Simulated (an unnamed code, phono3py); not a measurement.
# LiH (Fm-3m): solver, mesh and scattering choices in phono3py

The second- and third-order constants of LiH come from an earlier supercell run; what does phono3py make of them?

What experiment has found for this phase:
- thermal conductivity 15 W/m/K near room temperature (given in “Combining the AFLOW GIBBS and Elastic Libraries to efficiently and robustly screen thermo-mechanical properties of solids”, 2017, arXiv:1611.05714)
- thermal conductivity 15 W/m/K near room temperature (given in “Predicting the lattice thermal conductivity of solids by solving the Boltzmann transport equation: AFLOW - AAPL an automated, accurate and efficient framework”, 2017, arXiv:1611.05481)

Program: phono3py 4.10.0. Level of theory: DFT LDA, scalar-relativistic, plane waves, PAW; phono3py on the unnamed code's force constants. Results are calculated unless marked as measured.

The database entry behind the starting cell differs from later determinations by our own check (the deuteride, about 0.2 % short), so it need not match the best structure at ambient conditions.

### 1. Set-up

The structure is cubic, space group Fm-3m (No. 225). Conventional cell: a = 3.909 Å, b = 3.909 Å, c = 3.909 Å, α = 90.00°, β = 90.00°, γ = 90.00°. Nearest to Li lie 6 H at 1.95 Å. Nearest to H lie 6 Li at 1.95 Å. Farther neighbours are not listed.

### 2. Relaxation-time solution

The base run: each mode relaxes on its own with natural isotopes, and rates are split into normal and umklapp parts.

File phono3py.yaml:

```yaml
phono3py:
  version: "4.10.0"
  frequency_unit_conversion_factor: 15.633302
  symmetry_tolerance: 1.00000e-05

physical_unit:
  atomic_mass: "AMU"
  length: "angstrom"

space_group:
  type: "Fm-3m"
  number: 225
  Hall_symbol: "-F 4 2 3"

primitive_matrix:
- [  1.000000000000000,  0.000000000000000,  0.000000000000000 ]
- [  0.000000000000000,  1.000000000000000,  0.000000000000000 ]
- [  0.000000000000000,  0.000000000000000,  1.000000000000000 ]

supercell_matrix:
- [   4,   0,   0 ]
- [   0,   4,   0 ]
- [   0,   0,   4 ]

# [primitive_cell block left out]
unit_cell:
  lattice:
  - [     0.000000000000000,     1.954463756000000,     1.954463756000000 ] # a
  - [     1.954463756000000,     0.000000000000000,     1.954463756000000 ] # b
  - [     1.954463756000000,     1.954463756000000,     0.000000000000000 ] # c
  points:
  - symbol: Li # 1
    coordinates: [  0.000000000000000,  0.000000000000000,  0.000000000000000 ]
    mass: 6.940000
    reduced_to: 1
  - symbol: H # 2
    coordinates: [  0.500000000000000,  0.500000000000000,  0.500000000000000 ]
    mass: 1.008000
    reduced_to: 2

# [supercell block left out]
phonon_supercell_matrix:
- [   8,   0,   0 ]
- [   0,   8,   0 ]
- [   0,   0,   8 ]

# [phonon_primitive_cell block left out]
# [phonon_supercell block left out]
nac:
  born_effective_charge:
  - # 1 (Li)
    - [  1.024520856244685,  0.000000000000000,  0.000000000000000 ]
    - [  0.000000000000000,  1.024520856244686,  0.000000000000000 ]
    - [  0.000000000000000,  0.000000000000000,  1.024520856244685 ]
  - # 2 (H)
    - [ -1.024520856244685,  0.000000000000000,  0.000000000000000 ]
    - [  0.000000000000000, -1.024520856244686,  0.000000000000000 ]
    - [  0.000000000000000,  0.000000000000000, -1.024520856244685 ]
  dielectric_constant:
    - [  4.980775477389340,  0.000000000000000,  0.000000000000000 ]
    - [  0.000000000000000,  4.980775477389341,  0.000000000000000 ]
    - [  0.000000000000000,  0.000000000000000,  4.980775477389341 ]
  unit_conversion_factor: 14.399645
```

The run is started by

```console
> phono3py phono3py.yaml --mesh 27 27 27 --br --isotope --nu --ts 100 150 200 300 400 500
```

What it wrote:

```text
Rust backend (phonors) using rayon (8 threads).
Running in phono3py.load mode.
Spglib version 2.8.0
----------------------------- General settings -----------------------------
Run mode: conductivity-RTA
HDF5 data compression filter: gzip
Crystal structure was read from "phono3py.yaml".
Supercell (dim): [4 4 4]
Phonon supercell (dim-fc2): [8 8 8]
Primitive matrix:
  [1. 0. 0.]
  [0. 1. 0.]
  [0. 0. 1.]
Spacegroup: Fm-3m (225)
Use -v option to watch primitive cell, unit cell, and supercell structures.
NAC parameters were read from "phono3py.yaml".
fc3 was read from "fc3.hdf5".
fc2 was read from "fc2.hdf5".
----------------------------- Force constants ------------------------------
Max drift of fc3: 0.00000000 (zzz) 0.00000000 (zzz) 0.00000000 (zzz)
Max drift of fc2: 0.00000000 (yy) 0.00000000 (yy)
--------------------------- Calculation settings ---------------------------
Non-analytical term correction (NAC): True
NAC unit conversion factor:  14.39964
BZ integration: Tetrahedron-method
Temperature:  100.0  150.0  200.0  300.0  400.0 ... 500.0
Cutoff frequency: 0.01
Mesh sampling: [ 27 27 27 ]
Generating grid system ... [ 27 27 27 ]
fc3-r2q-transformation over three atoms: True
--------------------------- Phonon calculations ----------------------------
Use NAC by Gonze et al. (no real space sum in current implementation)
  PRB 50, 13035(R) (1994), PRB 55, 10355 (1997)
  G-cutoff distance: 1.69, Number of G-points: 307, Lambda: 0.39
Running harmonic phonon calculations...
-------------------- Lattice thermal conductivity (RTA) --------------------
Running heat capacity calculations...
Running velocity calculations...
Running isotope scattering calculations with tetrahedron method...
======================= Grid point 0 (1/560) =======================
q-point: ( 0.00  0.00  0.00)
Boundary mean free path (millimeter): 1000.000
Mass variance parameters: 1.46e-03 1.15e-04
Number of triplets: 560
Frequency     group velocity (x, y, z)     |gv|
   0.000   (   0.000    0.000    0.000)    0.000
   0.000   (   0.000    0.000    0.000)    0.000
   0.000   (   0.000    0.000    0.000)    0.000
  19.396   (   0.000    0.000    0.000)    0.000
  19.396   (   0.000    0.000    0.000)    0.000
  19.396   (   0.000    0.000    0.000)    0.000
======================= Grid point 1 (2/560) =======================
q-point: ( 0.04  0.00  0.00)
Boundary mean free path (millimeter): 1000.000
Mass variance parameters: 1.46e-03 1.15e-04
Number of triplets: 1834
Frequency     group velocity (x, y, z)     |gv|
   1.195   ( -41.339   41.339   41.339)   71.601
   1.195   ( -41.339   41.339   41.339)   71.601
   1.824   ( -63.776   63.776   63.776)  110.464
  19.580   ( -12.656   12.656   12.656)   21.920
  19.580   ( -12.656   12.656   12.656)   21.920
  32.963   (  -1.324    1.324    1.324)    2.294
[557 grid points left out]
======================= Grid point 4784 (560/560) =======================
q-point: (-0.26  0.48  0.22)
Boundary mean free path (millimeter): 1000.000
Mass variance parameters: 1.46e-03 1.15e-04
Number of triplets: 5110
Frequency     group velocity (x, y, z)     |gv|
  11.120   (  15.264    2.917    0.000)   15.541
  12.054   ( -15.851   18.436    0.000)   24.313
  12.149   (   2.170  -19.496   -0.000)   19.617
  27.314   (  14.124    3.716    0.000)   14.605
  28.698   ( -15.078   32.090    0.000)   35.456
  28.923   (   3.843  -33.240   -0.000)   33.461
=================== End of collection of collisions ===================
----------- Thermal conductivity (W/m-k) with tetrahedron method -----------
#  T(K)        xx         yy         zz         yz         xz         xy
  100.0     125.810    125.810    125.810      0.000     -0.000     -0.000
  150.0      62.988     62.988     62.988      0.000     -0.000     -0.000
  200.0      45.083     45.083     45.083      0.000     -0.000     -0.000
  300.0      29.132     29.132     29.132      0.000     -0.000     -0.000
  400.0      21.560     21.560     21.560      0.000     -0.000     -0.000
  500.0      17.227     17.227     17.227      0.000     -0.000     -0.000

Thermal conductivity related properties were written into
"kappa-m272727.hdf5".
Summary of calculation was written in "phono3py.yaml".
```

Run time: 16 min. Hardware: 8 threads of Arm Neoverse V1, shared host; peak memory 0.59 GiB; 2.1 h of CPU time.

Numbers from this step:

* κ at 300 K: 29.13 W/m/K
* κ xx, yy, zz at 300 K: 29.13, 29.13, 29.13 W/m/K
* normal share of three-phonon scattering at 300 K: 0.63

W/m/K. Kappa, by row:

| T (K) | xx | yy | zz | yz | xz | xy |
| --- | --- | --- | --- | --- | --- | --- |
| 100 | 125.8 | 125.8 | 125.8 | 0 | 0 | 0 |
| 150 | 62.99 | 62.99 | 62.99 | 0 | 0 | 0 |
| 200 | 45.08 | 45.08 | 45.08 | 0 | 0 | 0 |
| 300 | 29.13 | 29.13 | 29.13 | 0 | 0 | 0 |
| 400 | 21.56 | 21.56 | 21.56 | 0 | 0 | 0 |
| 500 | 17.23 | 17.23 | 17.23 | 0 | 0 | 0 |

Lattice thermal conductivity, xx against temperature:

| temperature (K) | lattice thermal conductivity, xx (W/m/K) |
| --- | --- |
| 100 | 126 |
| 150 | 63.0 |
| 200 | 45.1 |
| 300 | 29.1 |
| 400 | 21.6 |
| 500 | 17.2 |

The mean scattering rate at 300 K by frequency:

| frequency (THz) | normal (1/ps) | umklapp (1/ps) |
| --- | --- | --- |
| 0.7 | 0.0406 | 0.0023 |
| 2.1 | 0.039 | 0.00816 |
| 3.5 | 0.188 | 0.0298 |
| 4.8 | 0.356 | 0.0738 |
| 6.2 | 0.318 | 0.0836 |
| 7.6 | 0.244 | 0.0623 |
| 9.0 | 0.203 | 0.0734 |
| 10.4 | 0.148 | 0.116 |
| 11.8 | 0.27 | 0.321 |
| 13.2 | 0.59 | 0.443 |
| 14.5 | 1.1 | 0.943 |
| 15.9 | 1.02 | 1.24 |
| 17.3 | - | - |
| 18.7 | - | - |
| 20.1 | 2.5 | 0.547 |
| 21.5 | 4.01 | 1.43 |
| 22.8 | 6.18 | 2.91 |
| 24.2 | 3.9 | 2.61 |
| 25.6 | 1.68 | 1.85 |
| 27.0 | 0.683 | 1.14 |
| 28.4 | 0.306 | 0.464 |
| 29.8 | 2.48 | 0.873 |
| 31.1 | 7.85 | 3.21 |
| 32.5 | 15.9 | 4.6 |

The base value at 300 K is 29.1 W/(m K).

The lattice thermal conductivity, xx is 29.1 W/m/K at 300 K, going as T^-1.1 above 200 K.

### 3. Two programs, one set of constants

This step: DFT LDA, scalar-relativistic, plane waves, PAW (unnamed code).

The unnamed code's figure includes its coherence part. Comparison, by row:

| T (K) | unnamed-code RTA (W/m/K) | phono3py RTA (W/m/K) | difference (%) |
| --- | --- | --- | --- |
| 100 | 125.9 | 125.8 | -0.08 |
| 150 | 63.05 | 62.99 | -0.1 |
| 200 | 45.17 | 45.08 | -0.2 |
| 300 | 29.29 | 29.13 | -0.55 |
| 400 | 21.81 | 21.56 | -1.15 |
| 500 | 17.55 | 17.23 | -1.82 |

### 4. Another q-mesh, third order supercell 4×4×4, supercell 8×8×8

The q-mesh of the transport sums changes, with the same scattering terms.

This step: DFT LDA, scalar-relativistic, plane waves, PAW; phono3py on the unnamed code's force constants (phono3py 4.10.0).

phono3py.yaml is that of step 2.

The run is started by

```console
> phono3py phono3py.yaml --mesh 5 5 5 --br --isotope --ts 100 300
```

What it wrote:

```text
[banner, memory and clock lines left out]
Rust backend (phonors) using rayon (8 threads).
Running in phono3py.load mode.
Spglib version 2.8.0
----------------------------- General settings -----------------------------
Run mode: conductivity-RTA
HDF5 data compression filter: gzip
Crystal structure was read from "phono3py.yaml".
Supercell (dim): [4 4 4]
Phonon supercell (dim-fc2): [8 8 8]
Primitive matrix:
  [1. 0. 0.]
  [0. 1. 0.]
  [0. 0. 1.]
Spacegroup: Fm-3m (225)
Use -v option to watch primitive cell, unit cell, and supercell structures.
NAC parameters were read from "phono3py.yaml".
fc3 was read from "fc3.hdf5".
fc2 was read from "fc2.hdf5".
----------------------------- Force constants ------------------------------
Max drift of fc3: 0.00000000 (zzz) 0.00000000 (zzz) 0.00000000 (zzz)
Max drift of fc2: 0.00000000 (yy) 0.00000000 (yy)
--------------------------- Calculation settings ---------------------------
Non-analytical term correction (NAC): True
NAC unit conversion factor:  14.39964
BZ integration: Tetrahedron-method
Temperature:  100.0  300.0
Cutoff frequency: 0.01
Mesh sampling: [ 5 5 5 ]
Generating grid system ... [ 5 5 5 ]
fc3-r2q-transformation over three atoms: True
--------------------------- Phonon calculations ----------------------------
  PRB 50, 13035(R) (1994), PRB 55, 10355 (1997)
  G-cutoff distance: 1.69, Number of G-points: 307, Lambda: 0.39
Running harmonic phonon calculations...
-------------------- Lattice thermal conductivity (RTA) --------------------
Running heat capacity calculations...
Running velocity calculations...
Running isotope scattering calculations with tetrahedron method...
======================= Grid point 0 (1/10) =======================
q-point: ( 0.00  0.00  0.00)
Boundary mean free path (millimeter): 1000.000
Mass variance parameters: 1.46e-03 1.15e-04
Number of triplets: 10
Frequency     group velocity (x, y, z)     |gv|
   0.000   (   0.000    0.000    0.000)    0.000
   0.000   (   0.000    0.000    0.000)    0.000
   0.000   (   0.000    0.000    0.000)    0.000
  19.396   (   0.000    0.000    0.000)    0.000
  19.396   (   0.000    0.000    0.000)    0.000
  19.396   (   0.000    0.000    0.000)    0.000
======================= Grid point 1 (2/10) =======================
q-point: ( 0.20  0.00  0.00)
Boundary mean free path (millimeter): 1000.000
Mass variance parameters: 1.46e-03 1.15e-04
Number of triplets: 19
Frequency     group velocity (x, y, z)     |gv|
   5.565   ( -28.230   28.230   28.230)   48.895
   5.565   ( -28.230   28.230   28.230)   48.895
   9.188   ( -52.344   52.344   52.344)   90.662
  22.616   ( -22.826   22.826   22.826)   39.535
  22.616   ( -22.826   22.826   22.826)   39.535
  33.166   (   2.623   -2.623   -2.623)    4.543
[7 grid points left out]
======================= Grid point 40 (10/10) =======================
q-point: ( 0.60  0.40  0.20)
Boundary mean free path (millimeter): 1000.000
Mass variance parameters: 1.46e-03 1.15e-04
Number of triplets: 39
Frequency     group velocity (x, y, z)     |gv|
  10.257   (   0.000    0.640   24.180)   24.189
  11.226   (   0.000   21.866   12.166)   25.023
  13.209   (  -0.000   -3.100  -15.136)   15.451
  26.448   (  -0.000    1.358   24.072)   24.110
  27.392   (   0.000   34.448   19.744)   39.705
  30.405   (  -0.000  -19.729  -22.929)   30.248
=================== End of collection of collisions ===================
----------- Thermal conductivity (W/m-k) with tetrahedron method -----------
#  T(K)        xx         yy         zz         yz         xz         xy
  100.0      33.673     33.673     33.673      0.000     -0.000     -0.000
  300.0      22.339     22.339     22.339      0.000     -0.000     -0.000

Thermal conductivity related properties were written into
"kappa-m555.hdf5".
Summary of calculation was written in "phono3py.yaml".
```

Elapsed: 16 s, on 8 threads; peak memory 0.59 GiB.

This step gave:

```
κ at 300 K            : 22.34 W/m/K
κ xx, yy, zz at 300 K : 22.34, 22.34, 22.34 W/m/K
```

W/m/K. Kappa, by row:

| T (K) | xx | yy | zz | yz | xz | xy |
| --- | --- | --- | --- | --- | --- | --- |
| 100 | 33.67 | 33.67 | 33.67 | 0 | 0 | 0 |
| 300 | 22.34 | 22.34 | 22.34 | 0 | 0 | 0 |

This mesh is too coarse for the transport sums: κ at 300 K comes out at 22.3 against 29.1 W/(m K) in the base run.

### 5. Another q-mesh, third order supercell 4×4×4, supercell 8×8×8 (run 2)

The q-mesh of the transport sums changes, with the same scattering terms.

phono3py.yaml is that of step 4.

The run is started by

```console
> phono3py phono3py.yaml --mesh 9 9 9 --br --isotope --ts 100 300
```

What it wrote:

```text
[banner, memory and clock lines left out]
Rust backend (phonors) using rayon (8 threads).
Running in phono3py.load mode.
Spglib version 2.8.0
----------------------------- General settings -----------------------------
Run mode: conductivity-RTA
HDF5 data compression filter: gzip
Crystal structure was read from "phono3py.yaml".
Supercell (dim): [4 4 4]
Phonon supercell (dim-fc2): [8 8 8]
Primitive matrix:
  [1. 0. 0.]
  [0. 1. 0.]
  [0. 0. 1.]
Spacegroup: Fm-3m (225)
Use -v option to watch primitive cell, unit cell, and supercell structures.
[...]
Number of triplets: 205
Frequency     group velocity (x, y, z)     |gv|
[...]
28.137   (  -0.000   34.444   11.229)   36.228
  29.621   (  -0.000  -26.014  -22.025)   34.085
=================== End of collection of collisions ===================
----------- Thermal conductivity (W/m-k) with tetrahedron method -----------
#  T(K)        xx         yy         zz         yz         xz         xy
  100.0      73.698     73.698     73.698      0.000     -0.000     -0.000
  300.0      25.226     25.226     25.226      0.000     -0.000     -0.000

Thermal conductivity related properties were written into
"kappa-m999.hdf5".
Summary of calculation was written in "phono3py.yaml".
```

It took 18 s on 8 threads; peak memory 0.59 GiB.

κ at 300 K goes from 29.1 in the base run to 25.2 W/(m K).

### 6. Another q-mesh, third order supercell 4×4×4, supercell 8×8×8 (run 3)

The q-mesh of the transport sums changes, with the same scattering terms.

phono3py.yaml is that of step 5.

The run is started by

```console
> phono3py phono3py.yaml --mesh 13 13 13 --br --isotope --ts 100 300
```

What it wrote:

```text
[banner, memory and clock lines left out]
Rust backend (phonors) using rayon (8 threads).
Running in phono3py.load mode.
Spglib version 2.8.0
----------------------------- General settings -----------------------------
Run mode: conductivity-RTA
HDF5 data compression filter: gzip
Crystal structure was read from "phono3py.yaml".
Supercell (dim): [4 4 4]
Phonon supercell (dim-fc2): [8 8 8]
Primitive matrix:
  [1. 0. 0.]
  [0. 1. 0.]
  [0. 0. 1.]
Spacegroup: Fm-3m (225)
Use -v option to watch primitive cell, unit cell, and supercell structures.
[...]
Number of triplets: 595
Frequency     group velocity (x, y, z)     |gv|
[...]
28.371   (  -0.000   34.259    7.841)   35.145
  29.320   (  -0.000  -28.648  -19.218)   34.497
=================== End of collection of collisions ===================
----------- Thermal conductivity (W/m-k) with tetrahedron method -----------
#  T(K)        xx         yy         zz         yz         xz         xy
  100.0      95.064     95.064     95.064      0.000     -0.000     -0.000
  300.0      27.650     27.650     27.650      0.000     -0.000     -0.000

Thermal conductivity related properties were written into
"kappa-m131313.hdf5".
Summary of calculation was written in "phono3py.yaml".
```

Run time: 30 s. Hardware: 8 threads; peak memory 0.59 GiB.

W/m/K. Kappa, by row:

| T (K) | xx | yy | zz | yz | xz | xy |
| --- | --- | --- | --- | --- | --- | --- |
| 100 | 95.06 | 95.06 | 95.06 | 0 | 0 | 0 |
| 300 | 27.65 | 27.65 | 27.65 | 0 | 0 | 0 |

κ at 300 K goes from 29.1 in the base run to 27.6 W/(m K).

### 7. Another q-mesh, third order supercell 4×4×4, supercell 8×8×8 (run 4)

The q-mesh of the transport sums changes, with the same scattering terms.

phono3py.yaml is that of step 6.

The run is started by

```console
> phono3py phono3py.yaml --mesh 19 19 19 --br --isotope --ts 100 300
```

What it wrote:

```text
[banner, memory and clock lines left out]
Rust backend (phonors) using rayon (8 threads).
Running in phono3py.load mode.
Spglib version 2.8.0
----------------------------- General settings -----------------------------
Run mode: conductivity-RTA
HDF5 data compression filter: gzip
Crystal structure was read from "phono3py.yaml".
Supercell (dim): [4 4 4]
Phonon supercell (dim-fc2): [8 8 8]
Primitive matrix:
  [1. 0. 0.]
  [0. 1. 0.]
  [0. 0. 1.]
Spacegroup: Fm-3m (225)
Use -v option to watch primitive cell, unit cell, and supercell structures.
[...]
Number of triplets: 1810
Frequency     group velocity (x, y, z)     |gv|
[...]
28.706   ( -20.230   30.646    0.000)   36.720
  28.970   (   5.454  -33.083   -0.000)   33.529
=================== End of collection of collisions ===================
----------- Thermal conductivity (W/m-k) with tetrahedron method -----------
#  T(K)        xx         yy         zz         yz         xz         xy
  100.0     118.159    118.159    118.159      0.000     -0.000     -0.000
  300.0      28.872     28.872     28.872      0.000     -0.000     -0.000

Thermal conductivity related properties were written into
"kappa-m191919.hdf5".
Summary of calculation was written in "phono3py.yaml".
```

Wall time 2.3 min (8 threads); peak memory 0.59 GiB.

κ at 300 K goes from 29.1 in the base run to 28.9 W/(m K).

### 8. Mesh convergence

This step: DFT LDA, scalar-relativistic, plane waves, PAW (phono3py 4.10.0).

Series, by row:

| mesh points along each axis | kappa at 100 K (W/m/K) | kappa at 300 K (W/m/K) | seconds |
| --- | --- | --- | --- |
| 5 | 33.67 | 22.34 | 16.13 |
| 9 | 73.7 | 25.23 | 17.94 |
| 13 | 95.06 | 27.65 | 29.84 |
| 19 | 118.2 | 28.87 | 138.2 |

(Part 1 of 2 ends here.)

[Logs are printed without paths, hosts, clocks, repeated set-up lines and the standing remarks that a program may print on its own settings, such as how far it seeks lower states.]

[Hosts, paths, dates, database ids (printed as entryN), source tags and the programs' standing remarks are cut or masked in the printed files.]

[A step with changed settings may run another functional than the one named; its input shows which.]

[Pressures of single members of a volume series are the stress at the run's cutoff; with an incomplete basis they can lie off −dE/dV of the same runs, and they are not shown converged.]
